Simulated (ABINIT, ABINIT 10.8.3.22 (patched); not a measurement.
# A GW run on CaO (Fm-3m) in ABINIT, with inputs changed

Aim: change inputs of a GW run on CaO (Fm-3m) and see what moves.

Program: ABINIT 10.8.3.22 (patched build). Level of theory: PBE and many-body steps on it, plane waves. Results are calculated unless marked as measured.

## Step 1: The starting structure

Symmetry: Fm-3m, No. 225, cubic system. Conventional cell: a = 4.807 Å, b = 4.807 Å, c = 4.807 Å, α = 90.00°, β = 90.00°, γ = 90.00°. Nearest to Ca lie 6 O at 2.40 Å. O has 6 Ca at 2.40 Å nearest. Farther neighbours and most contacts between anions are not listed.

The cell and positions are those that the Materials Project relaxed with its own functionals (PBE, PBE+U or r2SCAN), kept fixed.

## Step 2: Screening, 4×4×4 mesh, 46 bands, screening to 152.4 eV

This step: ABINIT 10.8.3.22 (patched build); RPA screening on PBE, plane waves, norm-conserving pseudopotentials.

The RPA dielectric matrix is built and inverted for each q.

The input, run.abi:

```
acell 3*1.0 Angstrom
rprim 
  -0.000000000000 2.403555696000 2.403555696000
  2.403555696000 -0.000000000000 2.403555696000
  2.403555696000 2.403555696000 -0.000000000000
ntypat 2
znucl 20 8
natom 2
typat 1 2
xred 
  0.000000000000 0.000000000000 0.000000000000
  0.500000000000 0.500000000000 0.500000000000
pp_dirpath "pseudos"
pseudos "Ca.upf, O.upf"
ecut 36
ngkpt 4 4 4
nshiftk 1
shiftk 0 0 0
kptopt 1
chksymbreak 0
istwfk *1
occopt 1
irdwfk 1
optdriver 3
nband 46
ecuteps 5.6
inclvkb 2
awtr 1
symchi 1
indata_prefix "in"
outdata_prefix "out"
tmpdata_prefix "tmp"
```

On the command line:

```console
$ abinit run.abi > log
```

Output:

```text
.Version 10.8.3.22 of ABINIT. v10.8.2 released Aug 2026.

 Symmetries : space group Fm -3 m (#225); Bravais cF (face-center cubic)
[... echo of the input left out ...]
== DATASET  1 ==================================================================
-   mpi_nproc: 1, omp_nthreads: -1 (-1 if OMP is not activated)

--- !DatasetInfo
iteration_state: {dtset: 1, }
dimensions: {natom: 2, nkpt: 8, mband: 46, nsppol: 1, nspinor: 1, nspden: 1, mpw: 1964, }
cutoff_energies: {ecut:  36.0, pawecutdg:  -1.0, }
electrons: {nelect:   1.60000000E+01, charge:   0.00000000E+00, occopt:   1.00000000E+00, tsmear:   1.00000000E-02, }

 SCREENING: Calculation of the susceptibility and dielectric matrices

 Based on a program developped by R.W. Godby, V. Olevano, G. Onida, and L. Reining.
 Incorporated in ABINIT by V. Olevano, G.-M. Rignanese, and M. Torrent.
.Using double precision arithmetic ; gwpc =  8

[... cell and pseudopotentials left out ...]
--------------------------------------------------------------------------------

 ==== K-mesh for the wavefunctions ====
 Number of points in the irreducible wedge :     8
[... list of points left out ...]
 Together with 48 symmetry operations and time-reversal symmetry
 yields    64 points in the full Brillouin Zone.

 ==== Q-mesh for the screening function ====
 Number of points in the irreducible wedge :     8
[... list of points left out ...]
 Together with 48 symmetry operations and time-reversal symmetry
 yields    64 points in the full Brillouin Zone.

 setmesh: FFT mesh size selected  =    24x   24x   24
          total number of points  =        13824

 vcoul_init : cutoff-mode = AUXILIARY_FUNCTION
 q-points for optical limit:   1
     1)      0.000010    0.000020    0.000030

- screening: taking advantage of time-reversal symmetry
- Maximum band index for partially occupied states nbvw = 8
- Remaining bands to be divided among processors   nbcw = 38
- Number of bands treated by each node ~38

 Number of electrons calculated from density =   16.0000; Expected =   16.0000
 average of density, n =  0.085375
 r_s =    1.4088
 omega_plasma =   28.1852 [eV]

 calculating chi0 at frequencies [eV] :
  1    0.000000E+00    0.000000E+00
  2    0.000000E+00    2.818519E+01

--------------------------------------------------------------------------------
  q-point number  1        q = ( 0.000000, 0.000000, 0.000000) [r.l.u.]
--------------------------------------------------------------------------------
[... chi0 elements left out ...]
 For q-point:  0.000010 0.000020 0.000030
  dielectric constant =   3.6793
  dielectric constant without local fields =   4.0312

  Average fulfillment of the sum rule on Im[epsilon] for q-point    1 :     51.81  [%]
[... wings left out ...]
  q-point number  2        q = ( 0.250000, 0.000000, 0.000000) [r.l.u.]
--------------------------------------------------------------------------------
[... chi0 elements left out ...]
  Average fulfillment of the sum rule on Im[epsilon] for q-point    2 :     68.48  [%]

 [... 6 further q-points ...]
```

The job ended after 14 s (1 MPI rank of Arm Neoverse V1, shared host; peak memory 0.15 GiB).

This step gave:

- ε∞ with local fields, on this mesh, along the program's q direction: 3.679
- the same without local fields: 4.031
- plasma frequency: 28.19 eV
- plane waves in the screening matrix: 113

Local fields lower ε∞ by 9 %. On a Γ-centred mesh this coarse the value itself is usually too large, while a short band sum pulls it down.

## Step 3: Base

The self-energy is evaluated for the states that the input lists, and the levels follow from it, in one-shot runs by the linearised quasiparticle equation.

This step: G0W0 on PBE, plane waves, norm-conserving pseudopotentials.

run.abi, as its differences from that of step 2:

```diff
@@ -23,8 +23,17 @@
 irdwfk 1
-optdriver 3
+optdriver 4
 nband 46
+gwcalctyp 0
+ecutsigx 36
+symsigma 1
+nkptgw 2
+kptgw 
+  0.0000000000 0.0000000000 0.0000000000
+  0.5000000000 0.5000000000 0.0000000000
+bdgw 
+  6 12
+  7 10
 ecuteps 5.6
-inclvkb 2
-awtr 1
-symchi 1
+irdscr 1
+ppmodel 1
 indata_prefix "in"
```

On the command line:

```console
$ abinit run.abi > log
```

Output:

```text
.Version 10.8.3.22 of ABINIT. v10.8.2 released Aug 2026.

 Symmetries : space group Fm -3 m (#225); Bravais cF (face-center cubic)
[... echo of the input left out ...]
== DATASET  1 ==================================================================
-   mpi_nproc: 1, omp_nthreads: -1 (-1 if OMP is not activated)

--- !DatasetInfo
iteration_state: {dtset: 1, }
dimensions: {natom: 2, nkpt: 8, mband: 46, nsppol: 1, nspinor: 1, nspden: 1, mpw: 1964, }
cutoff_energies: {ecut:  36.0, pawecutdg:  -1.0, }
electrons: {nelect:   1.60000000E+01, charge:   0.00000000E+00, occopt:   1.00000000E+00, tsmear:   1.00000000E-02, }

 SIGMA: Calculation of the GW corrections

 Based on a program developped by R.W. Godby, V. Olevano, G. Onida, and L. Reining.
 Incorporated in ABINIT by V. Olevano, G.-M. Rignanese, and M. Torrent.
.Using double precision arithmetic ; gwpc =  8

[... cell and pseudopotentials left out ...]
--------------------------------------------------------------------------------

 ==== K-mesh for the wavefunctions ====
 Number of points in the irreducible wedge :     8
[... list of points left out ...]
 Together with 48 symmetry operations and time-reversal symmetry
 yields    64 points in the full Brillouin Zone.

 ==== Q-mesh for screening function ====
 Number of points in the irreducible wedge :     8
[... list of points left out ...]
 Together with 48 symmetry operations and time-reversal symmetry
 yields    64 points in the full Brillouin Zone.

 vcoul_init : cutoff-mode = AUXILIARY_FUNCTION
 q-points for optical limit:   1
     1)      0.000010    0.000020    0.000030
 setmesh: FFT mesh size selected  =    36x   36x   36
          total number of points  =        46656

 Number of electrons calculated from density =   16.0000; Expected =   16.0000
 average of density, n =  0.085375
 r_s =    1.4088
 omega_plasma =   28.1852 [eV]

 === KS Band Gaps ===
  >>>> For spin  1
   Minimum direct gap =   4.0354 [eV], located at k-point      :   0.5000  0.5000  0.0000
   Fundamental gap    =   3.6617 [eV], Top of valence bands at :   0.0000  0.0000  0.0000
                                       Bottom of conduction at :   0.5000  0.5000  0.0000
 SIGMA fundamental parameters:
 PLASMON POLE MODEL  1
 number of plane-waves for SigmaX                 1917
 number of plane-waves for SigmaC and W            113
 number of plane-waves for wavefunctions          1917
 number of bands                                    46
 number of independent spin polarizations            1
 number of spinorial components                      1
 number of k-points in IBZ                           8
 number of q-points in IBZ                           8
 number of symmetry operations                      48
 number of k-points in BZ                           64
 number of q-points in BZ                           64
 number of frequencies for dSigma/dE                 9
 frequency step for dSigma/dE [eV]                0.25
 number of omega for Sigma on real axis              0
 max omega for Sigma on real axis  [eV]           0.00
 zcut for avoiding poles [eV]                     0.10

 EPSILON^-1 parameters (SCR file):
 dimension of the eps^-1 matrix on file            113
 dimension of the eps^-1 matrix used               113
 number of plane-waves for wavefunctions          1917
 number of bands                                    46
 number of q-points in IBZ                           8
 number of frequencies                               2
 number of real frequencies                          1
 number of imag frequencies                          1

 matrix elements of self-energy operator (all in [eV])

 Perturbative Calculation

--- !SelfEnergy_ee
iteration_state: {dtset: 1, }
kpoint     : [   0.000,    0.000,    0.000, ]
spin       : 1
KS_gap     :    4.745
QP_gap     :    6.052
Delta_QP_KS:    1.308
data: !SigmaeeData |
     Band     E0 <VxcDFT>   SigX SigC(E0)      Z dSigC/dE  Sig(E)    E-E0       E
        6   5.095 -19.399 -24.614   4.505   0.790  -0.266 -19.960  -0.562   4.534
        7   5.095 -19.399 -24.614   4.505   0.790  -0.266 -19.960  -0.562   4.534
        8   5.095 -19.399 -24.614   4.505   0.790  -0.266 -19.960  -0.562   4.534
        9   9.840 -10.909  -6.359  -3.669   0.846  -0.181 -10.163   0.746  10.586
       10  11.332 -13.905  -6.986  -4.239   0.843  -0.187 -11.646   2.259  13.591
       11  11.332 -13.905  -6.986  -4.239   0.843  -0.187 -11.646   2.259  13.591
       12  11.332 -13.905  -6.986  -4.239   0.843  -0.187 -11.646   2.259  13.591

--- !SelfEnergy_ee
iteration_state: {dtset: 1, }
kpoint     : [   0.500,    0.500,    0.000, ]
spin       : 1
KS_gap     :    4.035
QP_gap     :    6.215
Delta_QP_KS:    2.180
data: !SigmaeeData |
     Band     E0 <VxcDFT>   SigX SigC(E0)      Z dSigC/dE  Sig(E)    E-E0       E
        7   4.721 -18.930 -24.281   4.482   0.791  -0.265 -19.617  -0.687   4.035
        8   4.721 -18.930 -24.281   4.482   0.791  -0.265 -19.617  -0.687   4.035
        9   8.757 -11.435  -5.853  -3.828   0.852  -0.174  -9.942   1.493  10.250
       10  13.145 -16.134  -8.827  -4.238   0.835  -0.198 -13.572   2.562  15.707

== END DATASET(S) ==============================================================
================================================================================

 -outvars: echo values of variables after computation  --------
           etotal      0.0000000000E+00
            nband          46
             nkpt           8
          spgroup         225
 [... the other variables as echoed above ...]

 Calculation completed.
```

Wall time 6.2 s (1 MPI rank); peak memory 0.16 GiB.

This step gave:

* G0W0 gap on the points computed: 5.716 eV
* starting gap on the mesh: 3.662 eV
* k of the valence top: 0, 0, 0
* k of the conduction bottom: 0.5, 0.5, 0
* Z at the valence top: 0.79
* Z at the conduction bottom: 0.852
* least direct G0W0 gap on the computed points: 6.052 eV

The gap on the mesh goes from 3.66 eV to 5.72 eV, a correction of +2.05 eV.

## Step 4: Coulomb singularity

run.abi, as its differences from that of step 3:

```diff
@@ -38,2 +38,3 @@
 ppmodel 1
+gw_icutcoul 0
 indata_prefix "in"
```

On the command line:

```console
$ abinit run.abi > log
```

Output:

```text
.Version 10.8.3.22 of ABINIT. v10.8.2 released Aug 2026.

 Symmetries : space group Fm -3 m (#225); Bravais cF (face-center cubic)
[... echo of the input left out ...]
== DATASET  1 ==================================================================
-   mpi_nproc: 1, omp_nthreads: -1 (-1 if OMP is not activated)

--- !DatasetInfo
iteration_state: {dtset: 1, }
dimensions: {natom: 2, nkpt: 8, mband: 46, nsppol: 1, nspinor: 1, nspden: 1, mpw: 1964, }
cutoff_energies: {ecut:  36.0, pawecutdg:  -1.0, }
electrons: {nelect:   1.60000000E+01, charge:   0.00000000E+00, occopt:   1.00000000E+00, tsmear:   1.00000000E-02, }

 SIGMA: Calculation of the GW corrections

 Based on a program developped by R.W. Godby, V. Olevano, G. Onida, and L. Reining.
 Incorporated in ABINIT by V. Olevano, G.-M. Rignanese, and M. Torrent.
.Using double precision arithmetic ; gwpc =  8

[... cell and pseudopotentials left out ...]
--------------------------------------------------------------------------------

 ==== K-mesh for the wavefunctions ====
 Number of points in the irreducible wedge :     8
[... list of points left out ...]
 Together with 48 symmetry operations and time-reversal symmetry
 yields    64 points in the full Brillouin Zone.

 ==== Q-mesh for screening function ====
 Number of points in the irreducible wedge :     8
[... list of points left out ...]
 Together with 48 symmetry operations and time-reversal symmetry
 yields    64 points in the full Brillouin Zone.

 === Spherical cutoff ===

  Cutoff radius .........    14.2002 [Bohr]
  Volume of the sphere ..   11994.14 [Bohr^3]
 q-points for optical limit:   1
     1)      0.000010    0.000020    0.000030
 setmesh: FFT mesh size selected  =    36x   36x   36
          total number of points  =        46656

[...]
number of omega for Sigma on real axis              0
 max omega for Sigma on real axis  [eV]           0.00
 zcut for avoiding poles [eV]                     0.10

 EPSILON^-1 parameters (SCR file):
 dimension of the eps^-1 matrix on file            113
 dimension of the eps^-1 matrix used               113
 number of plane-waves for wavefunctions          1917
 number of bands                                    46
 number of q-points in IBZ                           8
 number of frequencies                               2
 number of real frequencies                          1
 number of imag frequencies                          1

 matrix elements of self-energy operator (all in [eV])

 Perturbative Calculation

--- !SelfEnergy_ee
iteration_state: {dtset: 1, }
kpoint     : [   0.000,    0.000,    0.000, ]
spin       : 1
KS_gap     :    4.745
QP_gap     :    6.087
Delta_QP_KS:    1.342
data: !SigmaeeData |
     Band     E0 <VxcDFT>   SigX SigC(E0)      Z dSigC/dE  Sig(E)    E-E0       E
        6   5.095 -19.399 -24.688   4.338   0.799  -0.251 -20.158  -0.760   4.335
        7   5.095 -19.399 -24.688   4.338   0.799  -0.251 -20.158  -0.760   4.335
        8   5.095 -19.399 -24.688   4.338   0.799  -0.251 -20.158  -0.760   4.335
[...]
--- !SelfEnergy_ee
iteration_state: {dtset: 1, }
kpoint     : [   0.500,    0.500,    0.000, ]
spin       : 1
KS_gap     :    4.035
QP_gap     :    6.303
Delta_QP_KS:    2.268
data: !SigmaeeData |
     Band     E0 <VxcDFT>   SigX SigC(E0)      Z dSigC/dE  Sig(E)    E-E0       E
[...]
9   8.757 -11.435  -5.890  -3.916   0.851  -0.175 -10.048   1.387  10.144
       10  13.145 -16.134  -8.861  -4.294   0.835  -0.197 -13.645   2.489  15.634

== END DATASET(S) ==============================================================
================================================================================

 -outvars: echo values of variables after computation  --------
           etotal      0.0000000000E+00
            nband          46
             nkpt           8
          spgroup         225
 [... the other variables as echoed above ...]

 Calculation completed.
```

Wall time 6 s (1 MPI rank); peak memory 0.16 GiB.

Numbers from this step:

- G0W0 gap on the points computed: 5.809 eV
- starting gap on the mesh: 3.662 eV
- k of the valence top: 0, 0, 0
- k of the conduction bottom: 0.5, 0.5, 0
- Z at the valence top: 0.799
- Z at the conduction bottom: 0.851
- least direct G0W0 gap on the computed points: 6.087 eV

Against G0W0 in ABINIT (4×4×4 mesh, 46 bands, screening to 152.4 eV, Godby-Needs plasmon pole), the gap moves by +0.093 eV.

## Step 5: Side by side

Times are wall times on 1 MPI rank of Arm Neoverse V1, shared host, good to a factor of about two. A run's time includes the screening step that it read.

| run | mesh | bands | screening cutoff (eV) | DFT gap (eV) | gap on the mesh (eV) | direct (eV) | ε∞ used | time |
| --- | --- | --- | --- | --- | --- | --- | --- | --- |
| base | 4×4×4 | 46 | 152.4 | 3.662 | 5.716 | 6.052 | 3.68 | 20 s |
| Coulomb singularity | 4×4×4 | 46 | 152.4 | 3.662 | 5.809 | 6.087 | 3.68 | 20 s |

## Step 6: Results

| Quantity | Value |
| --- | --- |
| base | 5.716 eV |
| Coulomb singularity | 5.809 eV |
| known limits | not at the basis limit; coarse k mesh |

What this shows: Coulomb singularity: +0.093 eV against base (keys changed: gw_icutcoul). Bands and cutoff are finite, so the gap is not at the basis limit. The miss can reach some tenths of an eV and take either sign; the mesh is an error of its own. In the G0W0 runs levels were corrected at 2 k points alone, so a gap called «on the mesh» is the least over those, and an edge elsewhere would be missed. The 4×4×4 mesh is coarse for this cell, which bears on the long-range parts of exchange and screening.

[Paths, hosts, dates, memory and timing lines, banners, echoed tables and standing remarks are left out of the program output.]

[Logs are printed without paths, hosts, clocks, repeated set-up lines and the standing remarks that a program may print on its own settings, such as how far it seeks lower states.]

[Runs of the session that timed out or met a known fault of the program may be left out.]

[Hosts, paths, dates, database ids (printed as entryN), source tags and the programs' standing remarks are cut or masked in the printed files.]

[G0W0 gaps are taken among the corrected bands and points alone; a level outside them can change the order at an edge.]

[Where the unnamed code stands beside ABINIT at settings called matched, ABINIT's density can come from a denser mesh and the files from another edition; pairs whose starting gaps differed by over 0.03 eV were left out, so agreement reads better than it is.]
